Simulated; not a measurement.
# Force difference against the radius of support functions in void in ZrH (64 atoms)

The cell holds 64 atoms: 32 Zr and 32 H. Its edges and angles: a = 9.728 Å, b = 9.728 Å, c = 9.896 Å, α = 90.0°, β = 90.0°, γ = 90.0°. It derives from ZrH (P4_2/mmc, COD entry), repeated 3×3×2. P4_2/mmc (COD entry) ZrH (cell 3.243, 3.243, 4.948, 90, 90, 90), 3 x 3 x 2 conventional cells, the 4 Zr, 4 H nearest the centre removed; not relaxed, displaced by a Gaussian of 0.02 Å. Nearest the centre at fractional (0.547, 0.545, 0.519): H55 at 2.77 Å, H41 at 2.79 Å, Zr62 at 3.03 Å, Zr37 at 3.11 Å, H39 at 3.15 Å, H35 at 3.23 Å, Zr34 at 3.44 Å, Zr43 at 3.47 Å.

Calculated with an electronic-structure code: Kohn-Sham DFT, PBE, PAW (set soft_2), localised support functions (medium), with the radius typed; the reference is Kohn-Sham DFT, PBE, PAW (set soft_2), plane waves, cutoff 750 eV, k-mesh 2×2×2, gaussian smearing of 0.05 eV, with an r.m.s. force component of 0.319 eV/Å.

| radius (Å) | r.m.s. force difference (meV/Å) | time |
| --- | --- | --- |
| 3.61 | 0.74 | 84 s |
| 3.91 | 0.427 | 1.7 min |
| 4.17 | ? | ? |
| 4.47 | 0.281 | 2.5 min |

**Question.** Fit a power law of the radius to the rows given and interpolate to the withheld row.

**Working.**

A power law y = A x^b is a line in u = ln x and v = ln y.

| u = ln x | v = ln y |
| --- | --- |
| 1.28371 | -0.301105 |
| 1.36354 | -0.850971 |
| 1.49739 | -1.26940 |

With n = 3: mean u = 1.38154, mean v = -0.807159, Σ(u − ū)² = 0.023316, Σ(u − ū)(v − v̄) = -0.10227. Slope b = -0.10227 / 0.023316 = -4.3862; intercept a = v̄ − b ū = 5.2526.

At the withheld row u = 1.428, v = a + b u = -1.011, and y = exp(v).

Prediction at 4.17: 0.3640 meV/Å. The run gave 0.321 meV/Å, so the fit is high by 0.043 meV/Å (13 % of the value).

The fitted exponent is -4.4. Between neighbouring rows, the withheld one included, the exponents are -6.9, -4.4 and -1.9, so one power law doesn't hold over the range. Among the rows given, the largest relative miss of the fit is at 3.91, by 0.056 meV/Å (13 %).

Limits: The difference holds the reference's own basis error, which sets a floor under it.

Measured cost of this study's runs, whether or not they are used above (SCF, ZrH, 64 atoms, k-mesh 2×2×2), all on 4 threads of Arm Neoverse V1, shared host:

| level | cutoff | runs | wall time |
| --- | --- | --- | --- |
| PBE | 750 eV | 1 | 2.1 min |
| PBE, medium-accuracy support functions | 420 eV | 4 | 84 s to 2.5 min each |

[Hosts, paths, dates, database ids (printed as entryN), source tags and the programs' standing remarks are cut or masked in the printed files.]
